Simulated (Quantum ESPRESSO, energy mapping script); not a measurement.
# MnO (Manganosite): exchange couplings from total energies, part 3 of 3

Wanted: the magnetic order of MnO (Manganosite), its couplings and an estimate of its ordering temperature, by PBE+U (4 eV), QE, GBRV.

PBE with U = 4 eV on Mn d, ortho-atomic projectors; plane waves, U on orthogonalised atomic orbitals unless named otherwise, collinear spin, no spin–orbit coupling.

So far. Step 10 (Order 8: uncompensated ++−, cell D of 6 atoms): The run ends ferrimagnetic, 65.63 meV a magnetic atom below the parallel order of its cell. Step 11 (Run 9 (parallel; cell E, 6 atoms)): The run ends ferromagnetic. For each magnetic atom its energy differs from the parallel run of the first cell by -0.07 meV, an error that one common reference would have brought in.

### Step 12. Run 10 (uncompensated ++−; cell E, 6 atoms)

Level of this step: PBE with U = 4 eV on Mn d, ortho-atomic projectors, GBRV potentials (Quantum ESPRESSO).

This order reverses 5.33 of the 12 neighbours at 3.14 Å, 1.33 of the 6 neighbours at 4.45 Å and 16 of the 24 neighbours at 5.45 Å, counted for an average magnetic atom.

pw.in

```
&control
  calculation = 'scf'
  prefix = 'pw'
  outdir = './tmp/'
  pseudo_dir = './pseudo/'
  verbosity = 'low'
/
&system
  ibrav = 0
  nat = 6
  ntyp = 3
  ecutwfc = 45
  ecutrho = 360
  nbnd = 49
  occupations = 'smearing'
  smearing = 'fd'
  degauss = 0.00367493
  nspin = 2
  starting_magnetization(1) = 0.3000
  starting_magnetization(2) = -0.3000
/
&electrons
  conv_thr = 1.5e-08
  electron_maxstep = 120
  mixing_beta = 0.3
  mixing_mode = 'plain'
/
ATOMIC_SPECIES
  Mn1 54.9380 Mn.upf
  Mn2 54.9380 Mn.upf
  O 15.9990 O.upf
CELL_PARAMETERS angstrom
  0.00000000 2.22300000 2.22300000
  0.00000000 2.22300000 -2.22300000
  -6.66900000 -2.22300000 0.00000000
ATOMIC_POSITIONS crystal
  Mn1 0.00000000 0.00000000 0.00000000
  Mn1 0.33333333 0.33333333 0.66666667
  Mn2 0.66666667 0.66666667 0.33333333
  O 0.83333333 0.83333333 0.66666667
  O 0.16666667 0.16666667 0.33333333
  O 0.50000000 0.50000000 0.00000000
K_POINTS automatic
  10 10 10 0 0 0
HUBBARD {ortho-atomic}
U Mn1-3d 4
U Mn2-3d 4
```

Started as:

```
$ OMP_NUM_THREADS=1 mpirun -n 8 pw.x -nk 8 -in pw.in > pw.out
```

Output:

```text
[banner, memory and clock lines left out]
Program PWSCF v.7.5 starts
[...]
unit-cell volume          =     444.8015 (a.u.)^3
     number of atoms/cell      =            6
[...]
number of electrons       =        63.00
     number of Kohn-Sham states=           49
     kinetic-energy cutoff     =      45.0000  Ry
     charge density cutoff     =     360.0000  Ry
[...]
The total energy is F=E-TS. E is the sum of the following terms:
     one-electron contribution =    -328.20608813 Ry
     hartree contribution      =     197.49838933 Ry
     xc contribution           =    -102.57781082 Ry
     ewald contribution        =    -497.32692747 Ry
     Hubbard energy            =       0.12038781 Ry
     total magnetization       =     5.00 Bohr mag/cell
     absolute magnetization    =    14.60 Bohr mag/cell
     convergence has been achieved in  12 iterations
[key lines of the parts left out:]
!    total energy              =    -730.49205027 Ry
the Fermi energy is    13.0458 ev
```

Run time: 57 s. Hardware: 8 MPI ranks of Arm Neoverse V2, shared host; peak memory 1.2 GiB.

The run ends ferrimagnetic, 48.04 meV a magnetic atom below the parallel order of its cell.

### Step 13. From energies to couplings

Each energy difference is a sum of couplings weighted by the pairs that the order reverses. A few near shells are fitted to the differences by least squares. Energies are those extrapolated to zero occupation width, not the free energies F.

The orders that converged (zero: parallel moments in the same cell):

| order | atoms | energy (meV a magnetic atom) | moments (μB) | moments kept as typed | opposed neighbours at 3.14, 4.45, 5.45 Å |
| --- | --- | --- | --- | --- | --- |
| parallel in cell A | 4 | 0.00 | 4.29 | yes | 0, 0, 0 |
| compensated +− in cell A | 4 | -58.47 | 4.28 | yes | 8, 0, 16 |
| parallel in cell B | 4 | 0.00 | 4.29 | yes | 0, 0, 0 |
| compensated +− in cell B | 4 | -76.95 | 4.25 | yes | 6, 6, 12 |
| parallel in cell C | 6 | 0.00 | 4.29 | yes | 0, 0, 0 |
| uncompensated ++− in cell C | 6 | -53.47 | 4.25 to 4.27 | yes | 4, 4, 12 |
| parallel in cell D | 6 | 0.00 | 4.29 | yes | 0, 0, 0 |
| uncompensated ++− in cell D | 6 | -65.63 | 4.25 to 4.27 | yes | 6.67, 2.67, 8 |
| parallel in cell E | 6 | 0.00 | 4.29 | yes | 0, 0, 0 |
| uncompensated ++− in cell E | 6 | -48.04 | 4.27 to 4.28 | yes | 5.33, 1.33, 16 |

Fitted to E = −Σ J e·e over ordered pairs of unit vectors (J > 0 favours parallel moments):

| pair | distance (Å) | neighbours | J (meV) |
| --- | --- | --- | --- |
| Mn–Mn | 3.14 | 12 | -3.61 |
| Mn–Mn | 4.45 | 6 | -2.79 |
| Mn–Mn | 5.45 | 24 | -0.0176 |
| Mn–Mn | 6.29 | 12 | -0.178 |

These orders cannot tell some unfitted shells from fitted ones: the value at 3.14 Å holds J(3.14) + 4 J(8.32); other unfitted shells add to the values wholly or in part.

Adding the shell at 7.03 Å gives -3.6, -2.8, -0.0097, -0.19 and -0.037 meV and a mean-field temperature of 111 K, an exact solve that tests nothing.

In mean field these couplings order at 113 K, at q = (0.50, 0.50, 0.50) in fractions of the conventional cell's reciprocal vectors, and give a Curie–Weiss temperature of -484 K.

### Step 14. Finite temperature

Mean field ignores fluctuations and overstates the ordering temperature, so the model is also sampled. The heat capacity peaks where order sets in.

Classical unit spins with these couplings on 8×8×4 copies of a cell that holds the lowest order (512 spins), heat-bath sweeps, cooled from random directions, 831 sweeps to settle and 2493 measured at each temperature, averaged over 8 runs.

| T (K) | order along the lowest pattern | net moment | heat capacity (k_B a spin) |
| --- | --- | --- | --- |
| 13.6 | 0.36 | 0.01 | 1.05 |
| 23.2 | 0.33 | 0.01 | 1.10 |
| 37.6 | 0.36 | 0.01 | 1.48 |
| 42.4 | 0.28 | 0.01 | 2.20 |
| 47.2 | 0.21 | 0.01 | 2.00 |
| 56.9 | 0.12 | 0.01 | 0.84 |
| 71.3 | 0.09 | 0.01 | 0.54 |
| 80.9 | 0.08 | 0.01 | 0.47 |
| 90.5 | 0.07 | 0.02 | 0.41 |
| 100 | 0.07 | 0.02 | 0.35 |
| 115 | 0.06 | 0.02 | 0.31 |
| 124 | 0.06 | 0.02 | 0.28 |

The smoothed heat capacity peaks at 43.5 K. The order column follows one pattern alone; equivalent domains or another pattern share the rest.

### Step 15. Results

```yaml
lowest_order_tried: compensated +− in cell B
largest_fitted_value_a_combination_of_shells_mn_mn_at_3p14_a: -3.61 meV
ordering_temperature_mean_field: 113 K
heat_capacity_peak_monte_carlo: 43.5 K
```

In words: Of the orders tried, MnO (Manganosite) prefers the order “compensated +− in cell B” under PBE+U (4 eV), QE, GBRV, with 6 of 12 neighbours at 3.14 Å, 6 of 6 neighbours at 4.45 Å and 12 of 24 neighbours at 5.45 Å opposed, and the heat capacity of the fitted model peaks near 44 K (Monte Carlo, classical spins). The largest fitted value is -3.6 meV, at 3.14 Å. It is a combination of shells that these orders cannot split, so neither its size nor its sign can be laid on that pair alone. The orders also reverse pairs at 7.03 Å, which are not fitted, so the fitted values hold their part too. With 5 differences for 4 couplings the fit misses by 0.45 meV at most, a small part of the spread. In the fitted orders moments change by up to 0.98 % against the parallel run of the same cell, so their size stays put. Monte Carlo puts the peak at 0.39 of the mean-field temperature, low enough to point to frustration or weakly coupled layers or chains. In tests on simple cubic and body-centred models such peaks lay 5 to 6 % under the bulk value. On cooling, the order along the one computed pattern stays at or under 0.36: the model settles in an equivalent domain, a degenerate mixture or another order. The Curie–Weiss temperature is 11 times the peak temperature in size, a mark of frustration. The parallel order holds 5 μB a magnetic atom, spin 2.5; the common factor (S+1)/S would raise the classical 43.5 K to 60.9 K, a correction that often overshoots. The classical value and the one scaled by (S+1)/S differ by a factor of 1.4, so closeness of either to the measured temperature is partly a matter of convention.

Comparison with the measured values:

| quantity | measured | PBE+U (4 eV), QE, GBRV, Monte Carlo | PBE+U (4 eV), QE, GBRV, Monte Carlo × (S+1)/S |
| --- | --- | --- | --- |
| ordering temperature (spin model) (K) | 118 | 44 (-63.1 %) | 61 (-48.4 %) |

Measured values from arxiv:1410.6377 (2014).

How well it matches: For the ordering temperature, of the levels listed nearest comes PBE+U (4 eV), QE, GBRV, Monte Carlo × (S+1)/S (-48.4 %, a clear miss) and farthest PBE+U (4 eV), QE, GBRV, Monte Carlo (-63.1 %, a clear miss). A U picked for its result is no test. No cell relaxation is part of this session.

[Logs and program files are shortened in this print: banners, set-up blocks, solver, clock and traceback lines can be left out without a mark of their own.]

[Logs are printed without paths, hosts, clocks, repeated set-up lines and the standing remarks that a program may print on its own settings, such as how far it seeks lower states.]

[Hosts, paths, dates, database ids (printed as entryN), source tags and the programs' standing remarks are cut or masked in the printed files.]

[Where a cell is said to come from a database of computed structures, the database is the Materials Project.]
